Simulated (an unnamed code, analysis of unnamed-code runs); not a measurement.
# Migration in CaSeO3 (P2_1/c): V_Ca hop (3.8 Å), charge 0, part 3 of 3

Wanted: path and barrier of a jump of Ca in CaSeO3 (P2_1/c) at charge 0. The case: V_Ca hop (3.8 Å), in a cell of 40 host atoms with 1 Ca taken out.

unnamed code; plane-wave PAW DFT, r2SCAN; nudged elastic band between two relaxed defect structures.

So far: Starting point; Relaxation of the start point, charge 0; Relaxation of the end point, charge 0.

## (4) Nudged elastic band, charge 0

5 movable images are laid between the ends on straight lines. Each image feels the true force across the path and a spring force along it. The highest image is set to climb to the top of the path.

This step: plane-wave PAW DFT, r2SCAN; nudged elastic band between two relaxed defect structures.

Contents of q0.neb/input.yaml:

```yaml
crystal:
  lattice:
    - [6.39837574, 6.79528022, -0.01026838]
    - [-6.39837574, 6.79528022, 0.01026838]
    - [-4.94075515, 0.0, 6.5249436]
  atoms:
    - { symbol: Ca, position: [0.35307919, 0.51945188, 0.11038937] }
    - { symbol: Ca, position: [0.8684051, 0.00472235, 0.12758118] }
    - { symbol: Ca, position: [0.23982961, 0.38565192, 0.64051587] }
    - { symbol: Ca, position: [0.7391388, 0.88187777, 0.6215635] }
    - { symbol: Ca, position: [0.24668349, 0.11838454, 0.36808473] }
    - { symbol: Ca, position: [0.76749922, 0.60838167, 0.36765752] }
    - { symbol: Ca, position: [0.13404812, 0.99867169, 0.874762] }
    - { symbol: Se, position: [0.49628425, 0.85678484, 0.9055127] }
    - { symbol: Se, position: [0.97986544, 0.35437673, 0.90099197] }
    - { symbol: Se, position: [0.41619837, 0.73511783, 0.41855504] }
    - { symbol: Se, position: [0.90335812, 0.25165775, 0.3985879] }
    - { symbol: Se, position: [0.10452964, 0.7387436, 0.60153525] }
    - { symbol: Se, position: [0.58476232, 0.24535202, 0.58138351] }
    - { symbol: Se, position: [0.0095105, 0.65766777, 0.09254292] }
    - { symbol: Se, position: [0.50329342, 0.15867056, 0.10218894] }
    - { symbol: O, position: [0.00604719, 0.41371986, 0.68994511] }
    - { symbol: O, position: [0.51720815, 0.92527262, 0.69086217] }
    - { symbol: O, position: [0.1554633, 0.77030616, 0.80585992] }
    - { symbol: O, position: [0.65931907, 0.22958616, 0.81200077] }
    - { symbol: O, position: [0.37756959, 0.30202426, 0.47535855] }
    - { symbol: O, position: [0.89487504, 0.7993694, 0.47758354] }
    - { symbol: O, position: [0.33098456, 0.74876632, 0.18398656] }
    - { symbol: O, position: [0.88310257, 0.20727098, 0.21528903] }
    - { symbol: O, position: [0.13793437, 0.89534392, 0.43380447] }
    - { symbol: O, position: [0.60896802, 0.41771011, 0.42568221] }
    - { symbol: O, position: [0.48011267, 0.08664112, 0.31688215] }
    - { symbol: O, position: [0.99822551, 0.59311946, 0.31377985] }
    - { symbol: O, position: [0.39676323, 0.56141386, 0.56781765] }
    - { symbol: O, position: [0.86873648, 0.09440039, 0.56774124] }
    - { symbol: O, position: [0.42689283, 0.36387459, 0.98458761] }
    - { symbol: O, position: [0.95559267, 0.8679346, 0.98412874] }
    - { symbol: O, position: [0.34801782, 0.12120491, 0.93662256] }
    - { symbol: O, position: [0.84381905, 0.63649926, 0.92847373] }
    - { symbol: O, position: [0.11444643, 0.19570706, 0.54206761] }
    - { symbol: O, position: [0.61666385, 0.7082211, 0.49006455] }
    - { symbol: O, position: [0.04918161, 0.14294638, 0.01819196] }
    - { symbol: O, position: [0.54073129, 0.65067587, 0.02491105] }
    - { symbol: O, position: [0.14611753, 0.37934696, 0.07004636] }
    - { symbol: O, position: [0.66523197, 0.87384309, 0.07631959] }
basis:
  ecutwfc: 500
  xc_grid: 2
hamiltonian:
  xc: r2scan
kpoints:
  mp_grid: { grid: [1, 1, 1] }
scf:
  occupations: { method: fermi_dirac, width: 0.01 }
  max_iter: 80
output:
  forces: true
neb:
  images: 5
  f_tol: 0.05
  climbing: true
  initial_path: linear
  max_iterations: 45
  order_check: false
  final_atoms:
    - { symbol: Ca, position: [0.35589962, 0.52378094, 0.1315657] }
    - { symbol: Ca, position: [0.86526417, 0.00359697, 0.13035818] }
    - { symbol: Ca, position: [0.62827971, 0.49640403, 0.87609232] }
[... 6 atom lines left out ...]
    - { symbol: Se, position: [0.40425538, 0.76710889, 0.40505706] }
[... 1 atom line left out ...]
    - { symbol: Se, position: [0.10140779, 0.73655708, 0.59739454] }
    - { symbol: Se, position: [0.60467089, 0.25251345, 0.59363059] }
[... 1 atom line left out ...]
    - { symbol: Se, position: [0.48188397, 0.17327132, 0.0796688] }
[... 3 atom lines left out ...]
    - { symbol: O, position: [0.67289593, 0.27444496, 0.807733] }
    - { symbol: O, position: [0.39851099, 0.29702094, 0.4744223] }
[... 7 atom lines left out ...]
    - { symbol: O, position: [0.38288369, 0.60182916, 0.56949808] }
[... 1 atom line left out ...]
    - { symbol: O, position: [0.45423292, 0.37394423, 1.00686461] }
[... 1 atom line left out ...]
    - { symbol: O, position: [0.30825775, 0.15269268, 0.93184944] }
[... 2 atom lines left out ...]
    - { symbol: O, position: [0.61471122, 0.7125988, 0.51414094] }
[... 1 atom line left out ...]
    - { symbol: O, position: [0.54678856, 0.65130246, 0.02147708] }
[... 1 atom line left out ...]
    - { symbol: O, position: [0.64231363, 0.89462266, 0.0651363] }
```

Run with:

```
$ dft run input.yaml --threads 4 --pin off --max-ram 7536MiB --backend cpu --events-out ev --progress --plain --runs-dir out
```

Numbers of over 12 decimals in the logs are rounded to 6 here.

Output:

```text
[...]
Warning: neb: disabling space-group detection — the band's intermediate images generally break the endpoint symmetry, so no spatial operation reduces the k-mesh or symmetrises the density, except that a semilocal band can use its path's symmetry ahead of [...]
[...]
parallel-image band execution: 4 concurrent image workers
NEB image 0
Crystal: 39 atoms, lattice volume = 566.703 Å³
Basis set: ecut = 500 eV, 14363 PW (Γ), exchange–correlation on 144×144×120 points (8 copies of the dense FFT grid, shifted against one another)
Bands: 210, of which v1, the nominal top of the filled ones, is band 171 counted from 1 (170 counted from 0)
Symmetry: 1 space group operations
k-points: 1
[...]
SCF iter   1: F=-70229.552551 eV  HF=-70231.558146 eV  |F-HF|=2.01e0  |Δ(HF+E_count)|=         —  Δρ=1.86e-2  dr2=3.12e0  dr2_τ=1.94e0  ethr=1.77e-3  ⟨swp⟩=6.0  Hψ=868  notcnv=0  defer=19
[...]
SCF iter  16: F=-70231.623207 eV  HF=-70231.623207 eV  |F-HF|=2.18e-10  |Δ(HF+E_count)|=   2.65e-8  Δρ=3.69e-6  dr2=7.56e-8  dr2_τ=1.63e-8  ethr=2.92e-11  ⟨swp⟩=3.0  Hψ=637  notcnv=0
SCF 1 converged in 16 iterations: F = -70231.623207 eV  dr2 = 7.56e-8
[...]
NSCF: frozen V_eff on 1 k-points
NEB image 6
SCF iter   1: F=-70229.594205 eV  HF=-70231.572023 eV  |F-HF|=1.98e0  |Δ(HF+E_count)|=         —  Δρ=1.85e-2  dr2=3.08e0  dr2_τ=1.94e0  ethr=1.77e-3  ⟨swp⟩=6.0  Hψ=868  notcnv=0  defer=19
[...]
SCF iter  17: F=-70231.623406 eV  HF=-70231.623406 eV  |F-HF|=8.60e-9  |Δ(HF+E_count)|=   4.71e-9  Δρ=1.48e-6  dr2=1.81e-8  dr2_τ=2.09e-9  ethr=2.92e-11  ⟨swp⟩=3.0  Hψ=480  notcnv=0
SCF 2 converged in 17 iterations: F = -70231.623406 eV  dr2 = 1.81e-8
[...]
NEB end point (image 0): max|allowed force component| = 1.550e-2 eV/Å (the criterion of neb.relax_end_points is 1.000e-2)
NEB end point (image 6): max|allowed force component| = 6.799e-3 eV/Å (the criterion of neb.relax_end_points is 1.000e-2)
NEB image 1
SCF iter   1: F=-70227.202573 eV  HF=-70229.772238 eV  |F-HF|=2.57e0  |Δ(HF+E_count)|=         —  Δρ=1.96e-2  dr2=3.75e0  dr2_τ=2.00e0  ethr=1.77e-3  ⟨swp⟩=6.0  Hψ=868  notcnv=0  defer=20
[...]
SCF iter  18: F=-70230.131623 eV  HF=-70230.131623 eV  |F-HF|=6.95e-8  |Δ(HF+E_count)|=   8.48e-9  Δρ=3.02e-6  dr2=8.85e-8  dr2_τ=4.06e-9  ethr=2.92e-11  ⟨swp⟩=3.0  Hψ=504  notcnv=0
SCF 3 converged in 18 iterations: F = -70230.131623 eV  dr2 = 8.85e-8
NEB image 2
SCF iter   1: F=-70223.301407 eV  HF=-70224.051721 eV  |F-HF|=7.50e-1  |Δ(HF+E_count)|=         —  Δρ=1.49e-2  dr2=1.83e0  dr2_τ=2.15e0  ethr=1.77e-3  ⟨swp⟩=6.0  Hψ=868  notcnv=0  defer=19
[...]
SCF iter  35: F=-70224.628409 eV  HF=-70224.628409 eV  |F-HF|=7.19e-8  |Δ(HF+E_count)|=   1.42e-8  Δρ=3.06e-6  dr2=8.24e-8  dr2_τ=1.21e-9  ethr=2.92e-11  ⟨swp⟩=2.0  Hψ=681  notcnv=0
SCF 4 converged in 35 iterations: F = -70224.628409 eV  dr2 = 8.24e-8
NEB image 3
SCF iter   1: F=-70217.493118 eV  HF=-70219.045399 eV  |F-HF|=1.55e0  |Δ(HF+E_count)|=         —  Δρ=1.81e-2  dr2=2.75e0  dr2_τ=2.20e0  ethr=1.77e-3  ⟨swp⟩=6.0  Hψ=915  notcnv=0  defer=19
[...]
SCF iter  28: F=-70219.439699 eV  HF=-70219.439699 eV  |F-HF|=6.10e-8  |Δ(HF+E_count)|=   9.97e-9  Δρ=3.01e-6  dr2=7.19e-8  dr2_τ=1.03e-9  ethr=2.92e-11  ⟨swp⟩=4.0  Hψ=558  notcnv=0
SCF 5 converged in 28 iterations: F = -70219.439699 eV  dr2 = 7.19e-8
NEB image 4
SCF iter   1: F=-70220.404699 eV  HF=-70223.704991 eV  |F-HF|=3.30e0  |Δ(HF+E_count)|=         —  Δρ=2.19e-2  dr2=4.68e0  dr2_τ=2.26e0  ethr=1.77e-3  ⟨swp⟩=6.0  Hψ=868  notcnv=0  defer=19
[...]
SCF iter  29: F=-70223.954546 eV  HF=-70223.954546 eV  |F-HF|=6.19e-8  |Δ(HF+E_count)|=   5.44e-9  Δρ=3.08e-6  dr2=7.54e-8  dr2_τ=1.92e-9  ethr=2.92e-11  ⟨swp⟩=4.0  Hψ=558  notcnv=0
SCF 6 converged in 29 iterations: F = -70223.954546 eV  dr2 = 7.54e-8
NEB image 5
SCF iter   1: F=-70227.226769 eV  HF=-70229.888672 eV  |F-HF|=2.66e0  |Δ(HF+E_count)|=         —  Δρ=2.02e-2  dr2=3.87e0  dr2_τ=2.03e0  ethr=1.77e-3  ⟨swp⟩=6.0  Hψ=868  notcnv=0  defer=19
[...]
SCF iter  19: F=-70230.017136 eV  HF=-70230.017136 eV  |F-HF|=4.32e-8  |Δ(HF+E_count)|=   2.04e-8  Δρ=2.46e-6  dr2=5.21e-8  dr2_τ=8.40e-10  ethr=2.92e-11  ⟨swp⟩=3.0  Hψ=557  notcnv=0
SCF 7 converged in 19 iterations: F = -70230.017136 eV  dr2 = 5.21e-8
NEB iter   1: max|band force component| = 2.534e1 eV/Å  barrier→ = 12.1835 eV  barrier← = 12.1837 eV  Δτ_max = 0.2000 Å  (162 SCF iters)
NEB image 1
[...]
iter 1 solved again at ethr=6.19e-4 eV; its pass at ethr=3.10e-3 eV (dr2=2.12e0 eV) is discarded
[...]
SCF iter  28: F=-70230.926323 eV  HF=-70230.926323 eV  |F-HF|=7.41e-8  |Δ(HF+E_count)|=   4.87e-9  Δρ=3.65e-6  dr2=8.80e-8  dr2_τ=1.68e-9  ethr=2.92e-11  ⟨swp⟩=3.0  Hψ=557  notcnv=0
SCF 8 converged in 28 iterations: F = -70230.926323 eV  dr2 = 8.80e-8
NEB image 2
[...]
SCF iter  20: F=-70228.869923 eV  HF=-70228.869923 eV  |F-HF|=6.93e-9  |Δ(HF+E_count)|=   7.31e-9  Δρ=1.52e-6  dr2=1.67e-8  dr2_τ=5.06e-10  ethr=2.92e-11  ⟨swp⟩=3.0  Hψ=509  notcnv=0
SCF 9 converged in 20 iterations: F = -70228.869923 eV  dr2 = 1.67e-8
NEB image 3
[...]
SCF iter  26: F=-70226.591871 eV  HF=-70226.591871 eV  |F-HF|=5.60e-8  |Δ(HF+E_count)|=   8.47e-9  Δρ=2.76e-6  dr2=6.53e-8  dr2_τ=1.05e-9  ethr=2.92e-11  ⟨swp⟩=3.0  Hψ=557  notcnv=0
SCF 10 converged in 26 iterations: F = -70226.591871 eV  dr2 = 6.53e-8
NEB image 4
[...]
SCF iter  20: F=-70228.517926 eV  HF=-70228.517926 eV  |F-HF|=2.18e-8  |Δ(HF+E_count)|=   7.06e-9  Δρ=2.51e-6  dr2=4.90e-8  dr2_τ=1.70e-9  ethr=2.92e-11  ⟨swp⟩=2.0  Hψ=562  notcnv=0
SCF 11 converged in 20 iterations: F = -70228.517926 eV  dr2 = 4.90e-8
NEB image 5
[...]
SCF iter  18: F=-70230.911436 eV  HF=-70230.911436 eV  |F-HF|=4.65e-8  |Δ(HF+E_count)|=   1.50e-8  Δρ=2.86e-6  dr2=5.51e-8  dr2_τ=1.52e-9  ethr=2.92e-11  ⟨swp⟩=3.0  Hψ=553  notcnv=0
SCF 12 converged in 18 iterations: F = -70230.911436 eV  dr2 = 5.51e-8
NEB iter   2: max|band force component| = 1.162e1 eV/Å  barrier→ = 5.0313 eV  barrier← = 5.0315 eV  Δτ_max = 0.1786 Å  (112 SCF iters)
NEB image 1
[...]
SCF iter  28: F=-70231.131591 eV  HF=-70231.131591 eV  |F-HF|=4.76e-8  |Δ(HF+E_count)|=   8.22e-9  Δρ=2.53e-6  dr2=5.67e-8  dr2_τ=9.42e-10  ethr=2.92e-11  ⟨swp⟩=3.0  Hψ=555  notcnv=0
SCF 13 converged in 28 iterations: F = -70231.131591 eV  dr2 = 5.67e-8
NEB image 2
[...]
NEB iter  10: max|band force component| = 1.495e-1 eV/Å  barrier→ = 1.6687 eV  barrier← = 1.6689 eV  CI = image 3  Δτ_max = 0.0872 Å  (75 SCF iters)
NEB iter  11: max|band force component| = 1.106e-1 eV/Å  barrier→ = 1.6575 eV  barrier← = 1.6577 eV  CI = image 3  Δτ_max = 0.0541 Å  (74 SCF iters)
NEB iter  12: max|band force component| = 8.812e-2 eV/Å  barrier→ = 1.6544 eV  barrier← = 1.6546 eV  CI = image 3  Δτ_max = 0.0410 Å  (70 SCF iters)
NEB iter  13: max|band force component| = 6.908e-2 eV/Å  barrier→ = 1.6525 eV  barrier← = 1.6527 eV  CI = image 3  Δτ_max = 0.0149 Å  (63 SCF iters)
NEB image 1
[...]
SCF iter  17: F=-70231.159598 eV  HF=-70231.159599 eV  |F-HF|=5.82e-8  |Δ(HF+E_count)|=   1.57e-8  Δρ=2.92e-6  dr2=6.82e-8  dr2_τ=1.13e-9  ethr=2.92e-11  ⟨swp⟩=2.0  Hψ=593  notcnv=0
SCF 68 converged in 17 iterations: F = -70231.159598 eV  dr2 = 6.82e-8
NEB image 2
[...]
SCF iter  12: F=-70230.370490 eV  HF=-70230.370490 eV  |F-HF|=3.23e-8  |Δ(HF+E_count)|=   1.18e-8  Δρ=2.44e-6  dr2=3.78e-8  dr2_τ=1.71e-9  ethr=2.92e-11  ⟨swp⟩=3.0  Hψ=555  notcnv=0
SCF 69 converged in 12 iterations: F = -70230.370490 eV  dr2 = 3.78e-8
NEB image 3
[...]
SCF iter  11: F=-70229.971468 eV  HF=-70229.971468 eV  |F-HF|=4.26e-8  |Δ(HF+E_count)|=   3.38e-8  Δρ=3.12e-6  dr2=6.75e-8  dr2_τ=6.67e-9  ethr=2.92e-11  ⟨swp⟩=4.0  Hψ=626  notcnv=0
SCF 70 converged in 11 iterations: F = -70229.971468 eV  dr2 = 6.75e-8
NEB image 4
[...]
SCF iter   8: F=-70230.396580 eV  HF=-70230.396580 eV  |F-HF|=1.27e-8  |Δ(HF+E_count)|=   1.90e-8  Δρ=1.65e-6  dr2=1.67e-8  dr2_τ=1.26e-9  ethr=2.92e-11  ⟨swp⟩=4.0  Hψ=576  notcnv=0
SCF 71 converged in 8 iterations: F = -70230.396580 eV  dr2 = 1.67e-8
NEB image 5
[...]
SCF iter  12: F=-70231.266107 eV  HF=-70231.266108 eV  |F-HF|=2.56e-8  |Δ(HF+E_count)|=   1.12e-8  Δρ=2.00e-6  dr2=3.04e-8  dr2_τ=9.90e-10  ethr=2.92e-11  ⟨swp⟩=3.0  Hψ=556  notcnv=0
SCF 72 converged in 12 iterations: F = -70231.266107 eV  dr2 = 3.04e-8
NEB image 1
[...]
NEB image 2
[...]
NEB image 4
[...]
NEB image 5
[...]
NEB image 3
[...]
the band table was solved once a step of the walk had ended and its energy, with any forces and stress, was formed, with the checks that follow a solve (815 applications of the Hamiltonian). They found nothing against the state; [...]
NEB iter  14: max|band force component| = 4.525e-2 eV/Å  barrier→ = 1.6517 eV  barrier← = 1.6519 eV  CI = image 3  Δτ_max = 0.0000 Å  (60 SCF iters)
NEB image 3
[...]
SCF iter   4: F=-70229.971468 eV  HF=-70229.971468 eV  |F-HF|=8.44e-10  |Δ(HF+E_count)|=   1.17e-8  Δρ=4.45e-7  dr2=1.63e-9  dr2_τ=2.06e-10  ethr=1.95e-11  ⟨swp⟩=2.0  Hψ=494  notcnv=0
SCF 73 converged in 4 iterations: F = -70229.971468 eV  dr2 = 1.63e-9
[...]
SCF converged after 4 iterations
Free energy (F): -70229.971468 eV
[...]
Internal energy: -70229.969738 eV  (E = F + TS)
E sigma→0 (E₀):  -70229.970603 eV
Entropy (-TS):   -0.001730 eV (-0.044 meV/atom)
Fermi energy:    5.531939 eV
[...]
--- Forces (eV/Å), atoms counted from 1 ---
  atom   1  Ca    -0.00500293    -0.00949539     0.00953498
  atom   2  Ca     0.00270718     0.00350128     0.00182595
  atom   3  Ca     0.00099105    -0.00680232     0.01011943
  [... 6 atoms left out ...]
  atom  10  Se     0.00384198    -0.02129937     0.02824031
  [... 2 atoms left out ...]
  atom  13  Se    -0.02684346    -0.02392182    -0.00887516
  [... 1 atom left out ...]
  atom  15  Se    -0.00000003    -0.00671231     0.01015910
  [... 3 atoms left out ...]
  atom  19  O     -0.00931646    -0.00803029    -0.00634056
  atom  20  O     -0.00763143     0.01608690    -0.00516299
  [... 7 atoms left out ...]
  atom  28  O      0.00993713     0.00677329    -0.01682605
  [... 1 atom left out ...]
  atom  30  O     -0.00177557    -0.00484557    -0.00471754
  [... 1 atom left out ...]
  atom  32  O     -0.00268124     0.00324398    -0.01117876
  [... 4 atoms left out ...]
  atom  37  O      0.00252608    -0.00518674    -0.01117210
  [... 2 atoms left out ...]
  max |Σ_I F_I| component: 8.07e-4 eV/Å
--- Band table (eV) ---
[...]
this run last wrote the band of iteration 14 to <dir>
--- NEB band (7 images, 14 band iterations, 1204 SCF iterations) ---
  forward barrier  = 1.651739 eV
  backward barrier = 1.651938 eV
  lagrangian_above_aufbau_ev (what the smearing adds, to first order; not taken off the barriers): saddle image -0.000292 eV, end points -0.001829 and -0.001888 eV
  climbing image's point = of an order that was not read
  energies are F+E_penalty+E_count in eV, relative to image 0
  image     s (Å)  Δ vs image 0  max|band force component| (eV/Å)
      0    0.0000      0.000000                                 —
      1    1.0105      0.463609                          2.799e-2
      2    2.0210      1.252718                          4.250e-2
  *   3    3.0316      1.651739                          2.826e-2
      4    3.8778      1.226627                          3.927e-2
      5    4.7240      0.357100                          4.525e-2
      6    5.5704     -0.000199                                 —
  climbing-image geometry (image 3):
  cell:  # Å, volume = 566.7034 Å³
    - [6.39837574, 6.79528022, -0.01026838]
    - [-6.39837574, 6.79528022, 0.01026838]
    - [-4.94075515, 0.0, 6.5249436]
  atoms:
    - { symbol: Ca, position: [0.358722, 0.527657, 0.138309] }
    - { symbol: Ca, position: [0.879043, -0.013798, 0.141896] }
    - { symbol: Ca, position: [0.473718, 0.405870, 0.734587] }
    - { symbol: Ca, position: [0.744430, 0.875761, 0.626585] }
    - { symbol: Ca, position: [0.266220, 0.107133, 0.406578] }
    - { symbol: Ca, position: [0.753297, 0.611331, 0.383158] }
    - { symbol: Ca, position: [0.125018, 1.016477, 0.837969] }
    - { symbol: Se, position: [0.492952, 0.856389, 0.909348] }
    - { symbol: Se, position: [1.001790, 0.335107, 0.938648] }
    - { symbol: Se, position: [0.383781, 0.791437, 0.363530] }
    - { symbol: Se, position: [0.891510, 0.264226, 0.369410] }
    - { symbol: Se, position: [0.102933, 0.732354, 0.611441] }
    - { symbol: Se, position: [0.619694, 0.221744, 0.592134] }
    - { symbol: Se, position: [-0.003432, 0.665954, 0.095886] }
    - { symbol: Se, position: [0.495595, 0.156983, 0.113494] }
    - { symbol: O, position: [-0.018716, 0.408712, 0.705217] }
    - { symbol: O, position: [0.526299, 0.904567, 0.707545] }
    - { symbol: O, position: [0.157502, 0.760412, 0.819594] }
    - { symbol: O, position: [0.703414, 0.231112, 0.816041] }
    - { symbol: O, position: [0.414224, 0.280241, 0.519627] }
    - { symbol: O, position: [0.891453, 0.791619, 0.493395] }
    - { symbol: O, position: [0.331040, 0.786569, 0.141272] }
    - { symbol: O, position: [0.840656, 0.218051, 0.176961] }
    - { symbol: O, position: [0.127953, 0.901272, 0.449139] }
    - { symbol: O, position: [0.622221, 0.404486, 0.425702] }
    - { symbol: O, position: [0.484501, 0.087033, 0.330813] }
    - { symbol: O, position: [0.945451, 0.655999, 0.272652] }
    - { symbol: O, position: [0.318597, 0.633083, 0.471774] }
    - { symbol: O, position: [0.863416, 0.105133, 0.544429] }
    - { symbol: O, position: [0.460596, 0.362028, 1.025889] }
    - { symbol: O, position: [0.943312, 0.876130, 0.949453] }
    - { symbol: O, position: [0.328817, 0.152271, 0.931127] }
    - { symbol: O, position: [0.849523, 0.622107, 0.933816] }
    - { symbol: O, position: [0.100915, 0.206392, 0.501288] }
    - { symbol: O, position: [0.592447, 0.713623, 0.493327] }
    - { symbol: O, position: [0.069366, 0.128214, 0.047013] }
    - { symbol: O, position: [0.544640, 0.650665, 0.037457] }
    - { symbol: O, position: [0.172781, 0.365885, 0.088540] }
    - { symbol: O, position: [0.647984, 0.889246, 0.078752] }
```

It took 18 min on 4 threads of Arm Neoverse V2, shared host; peak memory 3 GiB.

Images along the path:

```tsv
image	path (Å)	energy (eV)	Ca3: x, y, z (Å)
0	0.000	0.0000	-4.098, 4.250, 4.181
1	1.010	0.4636	-3.824, 4.559, 4.298
2	2.021	1.2527	-3.394, 5.211, 4.582
3	3.032	1.6517	-3.195, 5.977, 4.792
4	3.878	1.2266	-3.227, 6.731, 5.064
5	4.724	0.3571	-3.352, 7.335, 5.412
6	5.570	-0.0002	-3.485, 7.643, 5.715
```

Read from the output:

| Item | Value |
| --- | --- |
| free energy | -70229.9715 eV |
| smearing term TS | 0.001730 eV |
| barrier forward | 1.652 eV |
| barrier backward | 1.652 eV |
| end less start | -1.99e-4 eV |
| hop length | 3.773 Å |

Track of the atom that was set to move:

```tsv
image	x (Å)	y (Å)	z (Å)	nearest neighbour	distance (Å)
0	-4.098	4.25	4.181	O	2.322
1	-3.824	4.559	4.298	O	2.195
2	-3.394	5.211	4.582	O	2.108
3	-3.195	5.977	4.792	O	2.118
4	-3.227	6.731	5.064	O	2.194
5	-3.352	7.335	5.412	O	2.32
6	-3.485	7.643	5.715	O	2.329
```

The band met its tolerance of 0.05 eV/Å after 14 iterations, with image 3 on top (the start counts as 0). Ca3, which moves farthest between the ends, has 7 O at 2.32 to 2.53 Å nearest at the start and 4 O at 2.12 to 2.40 Å at the top.

## (5) What came out

* barrier forward: 1.65 eV
* barrier backward: 1.65 eV
* end less start: 0.00 eV
* hop length: 3.77 Å
* band iterations, as the log counts them: 14

The top of the band lies 1.65 eV above the start and 1.65 eV above the end. At an end point levels at the Fermi energy are partly filled, so the charge state there isn't a clean one. With an assumed prefactor of 1e13 per second it gives one hop a second along this one path at about 640 K; whether such hops link up through the crystal wasn't checked. At the top Ca3 stands 2.12 Å from its nearest O, 0.20 Å closer than at the start. The order of the top as a saddle was not checked for all atoms, so a bent path could be lower. Keep in mind: sampling at the zone centre alone can move energies of charged and open-shell states by tenths of an eV or more in cells of this size; periodic copies of the defect are only 8.2 Å apart.

[Logs are printed without paths, hosts, clocks, repeated set-up lines and the standing remarks that a program may print on its own settings, such as how far it seeks lower states.]

[Hosts, paths, dates, database ids (printed as entryN), source tags and the programs' standing remarks are cut or masked in the printed files.]
